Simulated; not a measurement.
# V_Br (site 2) (+1) in a 72-atom cell of BaBr2 (Pnma), part 2 of 2

How does the lattice of BaBr2 (Pnma) respond to V_Br (site 2) at charge +1, and which states lie at the filling edge? The model is a cell of 72 host atoms with 1 Br taken out.

Plane-wave PAW DFT, PBEsol; relaxation and single points of a defect supercell at fixed charge in a uniform background.

So far: Starting point; Relaxing the atoms, PBEsol.

## Step 3: Single point on the relaxed structure

Level of this step: plane-wave PAW DFT, PBEsol; single point of a charged defect supercell on the structure relaxed with PBEsol; PAW set soft_1.

The relaxed structure is kept and the sampling changed to a 2×2×2 shifted mesh. This run also reports how far each state near the gap is spread.

The sampling is now a 2×2×2 shifted mesh.

The input, qp1.point/input.yaml:

```yaml
crystal:
  checkpoint: "../qp1.relax.run"
  host: checkpoint
total_charge: 1
basis:
  ecutwfc: 420
  xc_grid: 2
hamiltonian:
  xc: pbesol
  pseudopotentials: { kind: paw, paw: { folder: soft_1 }, xc_functional: pbe }
kpoints:
  mp_grid: { grid: [2, 2, 2], shift: [0.5, 0.5, 0.5] }
scf:
  occupations: { method: fermi_dirac, width: 0.01 }
  max_iter: 100
output:
  forces: true
  eigenvalues: true
  charged_corrections:
    epsilon: [3.83, 3.85, 3.88]
    static_epsilon: [11.3, 10.17, 11.19]
    defect_position: [0.513939, 0.416667, 0.169178]
  eigenstates: { localisation: true }
  populations: true
  band_densities: [{ bands: [v1, v1] }, { bands: [c1, c1] }]
  write_density: true
  write_potential: true
  volumetric_format: npy
checkpoint:
  read: "../qp1.relax.run"
  write: "../qp1.point.run"
  compress: false
  write_wavefunctions: false
  write_every: 100000
```

The run is started by

```console
> dft run input.yaml --threads 8 --pin off --max-ram 15073MiB --backend cpu --events-out ev --progress --plain --runs-dir out
```

Numbers of over 12 decimals in the logs are rounded to 6 here.

The log of the run:

```text
[...]
crystal.checkpoint: the structure is that of <dir>, a `relax` run, at its step 5: its result, under pbesol at a charge of 1 e; 71 atoms read, 0 with a starting moment; crystal.structure_sha256 for this input is
[...]
Crystal: 71 atoms, lattice volume = 2357.899 Å³
Basis set: ecut = 420 eV, 46151 PW (Γ), exchange–correlation on 240×200×144 points (8 copies of the dense FFT grid, shifted against one another)
Bands: 355, of which v1, the nominal top of the filled ones, is band 284 counted from 1 (283 counted from 0)
Symmetry: 1 space group operations
[...]
k-points: 4 of 8 (time reversal used)
[...]
iter 1 solved again at ethr=3.24e-7 eV; its pass at ethr=3.10e-3 eV (dr2=1.84e-3 eV) is discarded
SCF iter   1: F=—  HF=-269487.319568 eV  |F-HF|=—  |Δ(HF+E_count)|=         —  Δρ=7.91e-6  dr2=1.08e-6  ethr=3.24e-7  ⟨swp⟩=11.0  Hψ=11707  notcnv=0  defer=10
eigensolver tolerance schedule: the retry pair's looser diagonalisation over-reported the residual by 1703.15 of it (diagonalisation noise at 0.22 of the residual, at the tolerance the schedule requests for it); [...]
[...]
SCF iter   2: F=—  HF=-269487.318858 eV  |F-HF|=—  |Δ(HF+E_count)|=   7.11e-4  Δρ=4.03e-6  dr2=2.85e-7  ethr=1.90e-10  ⟨swp⟩=4.0  Hψ=4287  notcnv=0  defer=5
SCF iter   3: F=-269487.318858 eV  HF=-269487.318858 eV  |F-HF|=1.07e-8  |Δ(HF+E_count)|=   3.68e-8  Δρ=6.97e-7  dr2=1.07e-8  ethr=1.76e-11  ⟨swp⟩=17.2  Hψ=10502  notcnv=0
SCF 1 converged in 3 iterations: F = -269487.318858 eV  dr2 = 1.07e-8
[...]
SCF converged after 3 iterations
Free energy (F): -269487.318858 eV
[...]
Internal energy: -269487.318858 eV  (E = F + TS)
E sigma→0 (E₀):  -269487.318858 eV
Fermi energy:    6.461238 eV
[...]
--- Forces (eV/Å), atoms counted from 1 ---
  atom   1  Ba    -0.00176572     0.00093261    -0.00083709
  atom   2  Ba    -0.00448844     0.00242117    -0.00072670
  [... 8 atoms left out ...]
  atom  11  Br     0.00028997    -0.00091044    -0.00100367
  [... 2 atoms left out ...]
  atom  14  Ba    -0.00419645    -0.00158711    -0.00025818
  [... 7 atoms left out ...]
  atom  22  Br     0.00251214    -0.00058162    -0.00000567
  atom  23  Br     0.00011923    -0.00007131    -0.00217592
  [... 16 atoms left out ...]
  atom  40  Ba     0.00214222     0.00068134    -0.00032573
  [... 4 atoms left out ...]
  atom  45  Br    -0.00240966     0.00100200     0.00029650
  [... 3 atoms left out ...]
  atom  49  Ba     0.00688965     0.00090566    -0.00198827
  [... 6 atoms left out ...]
  atom  56  Br    -0.00191009    -0.00099586    -0.00022727
  [... 2 atoms left out ...]
  atom  59  Br    -0.00003688    -0.00087369     0.00074750
  [... 12 atoms left out ...]
  max |Σ_I F_I| component: 3.31e-5 eV/Å
[...]
F Makov-Payne    = n/a  (the rows are of the electrons' constant alone; dft place-levels tells what screens the charge)
[...]
--- Band table (eV) ---
[...]
[... further k-points left out ...]
--- Löwdin populations: 71 sites ---
  site symbol       q [e]
     0     Ba      8.3816
     1     Ba      8.3674
  [... 8 atoms left out ...]
    10     Br      7.6809
  [... 2 atoms left out ...]
    13     Ba      8.3674
  [... 7 atoms left out ...]
    21     Br      7.6789
    22     Br      7.6809
  [... 16 atoms left out ...]
    39     Ba      8.3743
  [... 4 atoms left out ...]
    44     Br      7.6821
  [... 3 atoms left out ...]
    48     Ba      8.3728
  [... 6 atoms left out ...]
    55     Br      7.6821
  [... 2 atoms left out ...]
    58     Br      7.6761
  [... 12 atoms left out ...]
  spilling = 0.010654 (of n_electrons = 568.000000)
--- Band densities, each state counted as filled ---
  window                                       electrons  max residual (eV)  cut levels
  bands: [v1, v1]                               2.000000             2.1e-9           0
  bands: [c1, c1]                               2.000000             4.8e-4           0
```

It took 3 min on 8 threads of Arm Neoverse V1, shared host; peak memory 10 GiB.

Under PBEsol at a 2×2×2 shifted mesh the largest force component on this structure is 0.01 eV/Å.

States next to the filling edge at the first k-point, on the run's own zero (eigenstates.tsv). The participation number counts the atoms that a state is spread over, of 71; bands count from 0.

```csv
spin,band,energy (eV),occupation,participation,largest share on,share
both,278,4.181,2.00,34.1,Br70,0.09
both,279,4.205,2.00,30.2,Br70,0.07
both,280,4.222,2.00,27.9,Br36,0.09
both,281,4.240,2.00,38.7,Br58,0.06
both,282,4.276,2.00,37.5,Br12,0.06
both,283,4.302,2.00,39.1,Br68,0.05
both,284,8.621,0.00,24.5,Ba49,0.10
both,285,8.767,0.00,50.9,Ba2,0.05
both,286,8.982,0.00,55.4,Ba63,0.04
both,287,9.091,0.00,56.3,Ba1,0.04
both,288,9.131,0.00,51.7,Ba50,0.04
```

Under PBEsol at the first k-point of a 2×2×2 shifted mesh, the highest filled state is spread over 39 of 71 atoms, and the lowest empty one, 4.32 eV above it, is spread over 25 of 71 atoms.

Valence electrons by atom (Löwdin), nearest atoms first, with the excess over far atoms of the same element, which can also hold differences between inequivalent host sites (the log counts sites from 0):

```csv
atom,distance from the centre (Å),electrons,excess
Br45,3.51,7.682,0.006
Br56,3.52,7.682,0.006
Ba2,3.59,8.367,-0.015
Ba14,3.59,8.367,-0.015
Br11,3.61,7.681,0.004
Br23,3.62,7.681,0.004
Ba49,3.67,8.373,-0.010
Br22,3.81,7.679,0.002
```

Smooth density of the highest filled band in the ac plane at fractional y = 0.417, through the centre, with atoms of Ba and Br within 0.45 Å of it.

Values in units of 1e-2 Å⁻³, 13 rows by 16 columns, each cell a mean:
```
0.0 0.0 0.0 0.1 0.8 0.4 0.3 0.0 0.0 0.0 0.0 0.1 1.1 0.6 0.6 0.0
0.0 0.1 0.0 0.0 0.2 0.4 0.2 0.0 0.0 0.0 0.0 0.1 0.5 0.5 0.4 0.0
0.0 0.0 0.0 0.0 0.0 0.1 0.0 0.0 0.0 0.0 0.0 0.0 0.0 0.1 0.1 0.0
0.0 0.0 0.0 0.0 0.0 0.0 0.0 0.0 0.0 0.0 0.0 0.0 0.0 0.0 0.0 0.0
0.4 0.4 0.3 0.0 0.0 0.0 0.0 0.0 0.1 0.1 0.1 0.0 0.0 0.1 0.0 0.1
1.3 0.6 0.5 0.0 0.0 0.0 0.0 0.0 0.3 0.2 0.1 0.0 0.0 0.0 0.0 0.1
0.4 0.2 0.1 0.0 0.0 0.0 0.0 0.0 0.2 0.1 0.0 0.0 0.1 0.1 0.0 0.1
0.0 0.0 0.0 0.3 0.3 0.2 0.0 0.0 0.0 0.0 0.0 0.2 0.8 0.6 0.0 0.0
0.0 0.0 0.1 1.1 0.7 0.7 0.0 0.0 0.0 0.0 0.1 1.3 0.8 0.9 0.0 0.0
0.2 0.2 0.0 0.5 0.3 0.3 0.0 0.0 0.0 0.0 0.1 0.8 0.4 0.2 0.0 0.2
0.5 0.5 0.0 0.0 0.0 0.0 0.0 0.0 0.0 0.0 0.0 0.1 0.0 0.0 0.1 0.9
0.3 0.3 0.0 0.0 0.0 0.0 0.0 0.0 0.0 0.0 0.0 0.0 0.0 0.0 0.0 0.4
0.0 0.0 0.0 0.0 0.3 0.1 0.1 0.0 0.0 0.0 0.0 0.0 0.3 0.1 0.1 0.0
```
Columns run along a (16.3 Å), rows up along c (9.8 Å). Atoms in or near the plane, at fractional coordinates: Ba at (0.12, 0.88), Ba at (0.38, 0.62), Br at (0.01, 0.17), Br at (0.26, 0.33), Br at (0.32, 0.94), Br at (0.07, 0.57), Ba at (0.64, 0.85), Ba at (0.88, 0.62), Br at (0.77, 0.34), Br at (0.83, 0.93), Br at (0.57, 0.55).

Smooth density of the lowest empty band in the ac plane at fractional y = 0.417, through the centre, with atoms of Ba and Br within 0.45 Å of it.

Ten steps, logarithmic in the rise over the least value, from '0' (0.00 × 1e-2 Å⁻³) to '9' (2.90 × 1e-2 Å⁻³), each cell a mean:
```
23331121233322453256778899985221123312221122
34542231345554044135677899974432113410001122
44543332566666322013566788766533312332001123
44542223566666410012445665466677643221001123
34431223566666420012334432346999765421001223
33321123455666531002333334337999876542111223
32211113445566642112333444447888776653112233
22210112344556642212334455545777766664212333
22210011233455433223443456534566666653333443
11100111122333222345543344312444555432334442
01211111111221111355543210221233333211134542
00110011111110000344432234420122221111134431
00000122221000001233321011101111100122223321
00012333321000001223333333443320001222222211
01123333332001012233445556655420111333222110
01123333332012123445556667766420111343221100
00123333221012234566667777766530110333221100
10012222100011345677777777766430011233321101
21112221100002456778888877766431000223322112
11221111000002467888888887765431001123332113
33321111000002467888888888765421001223332112
22111111100000256788888888775421000123333101
00011111110001125778888888876420000023332210
11221111221014532567888899986310001012332211
```
Columns run along a (16.3 Å), rows up along c (9.8 Å). Atoms in or near the plane, at fractional coordinates: Ba at (0.12, 0.88), Ba at (0.38, 0.62), Br at (0.01, 0.17), Br at (0.26, 0.33), Br at (0.32, 0.94), Br at (0.07, 0.57), Ba at (0.64, 0.85), Ba at (0.88, 0.62), Br at (0.77, 0.34), Br at (0.83, 0.93), Br at (0.57, 0.55).

Electrostatic potential energy in the ac plane at fractional y = 0.417, through the centre, with atoms of Ba and Br within 0.45 Å of it. With pseudopotentials it is smooth inside the atoms' cores, unlike the true potential.

Values in eV, 13 rows by 16 columns, each cell a mean:
```
  6 -20 -27   4 -19 -52   3  10   8  -5 -15   4 -17 -50   3  10
  5 -38 -47   1  -4 -23   7  10   7 -28 -51  -4  -7 -31   6  10
  7 -13 -18   5   8   6   7   9   7 -18 -38   0   8   5   7   9
  8   5   6   8   7  -7 -12   6   8   4   0   7   7  -5 -11   6
 -3 -20   7  10   5 -36 -46   1   2  -9   7   9   6 -32 -47   0
-21 -51   4  10   6 -26 -35   3 -20 -50   4  10   6 -24 -38   2
  0 -14   8  10   8   3   1   8  -5 -26   7  10   8   3   0   8
 10   9  10   2 -13   7   9  10   9   8  10   2 -18   6   9  10
 10  10   9 -17 -52   2  10  10  10   9  10 -14 -53   0  11  10
-11   8  10  -1 -22   7  10  10  10  10  10   2 -18   7  10   3
-52   2  11  10   9  10   9   9  10  10  10  10   9  10  10 -16
-25   6  10  10  10   9   9   9   9   9  10  11  10   9  10  -2
  8   5   4   9   2 -11   8  10   9   7   7   9   5  -5   9  10
```
Columns run along a (16.3 Å; values clipped at the 3rd and 97th percentile), rows up along c (9.8 Å). Atoms in or near the plane, at fractional coordinates: Ba at (0.12, 0.88), Ba at (0.38, 0.62), Br at (0.01, 0.17), Br at (0.26, 0.33), Br at (0.32, 0.94), Br at (0.07, 0.57), Ba at (0.64, 0.85), Ba at (0.88, 0.62), Br at (0.77, 0.34), Br at (0.83, 0.93), Br at (0.57, 0.55).

From the caveats of place-levels on the PBEsol run of this state at a 2×2×2 shifted mesh, each cut to its opening words:

- charge +1: it parts from the run at its places by a charge that spreads by about 1.8 Å along one vector (1.7 Å or more is wide), by its potential at epsilon [3.83, 3.85, [...]
- charge +1: its displacements don't fall off away from the defect: farther atoms stand 0.058 Å off the host's places

## Step 4: Summary of results

| Property | Result |
| --- | --- |
| charge | +1 |
| total moment | none, the run has no spin polarisation |
| energy gained in the first finished relaxation of this state as set up | 0.97 eV, from the randomly displaced start |
| largest displacement from the ideal sites | 0.33 Å |
| atoms nearest to the centre | Br 3.51, Br 3.52, Ba 3.59, Ba 3.59, Br 3.61, Br 3.62, Ba 3.67 Å |
| highest filled state at the first k-point | spread over 39 of 71 atoms |
| lowest empty state at the first k-point | 4.32 eV above it, spread over 25 of 71 atoms |

What this shows: At charge +1 the cell relaxes by 0.97 eV from its start (a figure that depends in part on that start) in its first finished relaxation; after the last one (PBEsol) atoms stand up to 0.33 Å from the ideal sites; at the first k-point the highest filled state is spread over 39 of 71 atoms and the lowest empty one lies 4.32 eV above it. place-levels (PBEsol) holds charge +1 at 0 μB, and puts (+1/0) at 3.74 eV above the valence top, with a gap of 4.12 eV. The energy fell by 0.973 eV from the randomly displaced start; against the sites as typed, Ba49 ends farthest off, by 0.33 Å, once the mean shift is taken out. Against a neutral run at the same places, place-levels reads the difference in charge as wide (1.79 Å where it is widest against the cell, wide from 1.70 Å); the carrier so read can be that of either run. What this leaves open: PBEsol makes the gap too small and tends to spread out bound carriers; spin–orbit coupling, which can matter with heavy atoms, is left out.

[Logs are printed without paths, hosts, clocks, repeated set-up lines and the standing remarks that a program may print on its own settings, such as how far it seeks lower states.]

[Hosts, paths, dates, database ids (printed as entryN), source tags and the programs' standing remarks are cut or masked in the printed files.]

[A defect's name tells the site on which it was built; relaxed atoms can leave that site.]

[For some hosts the program warned that the k-mesh of the response run may be too coarse for force constants and the static dielectric constant; such warnings are not shown here.]
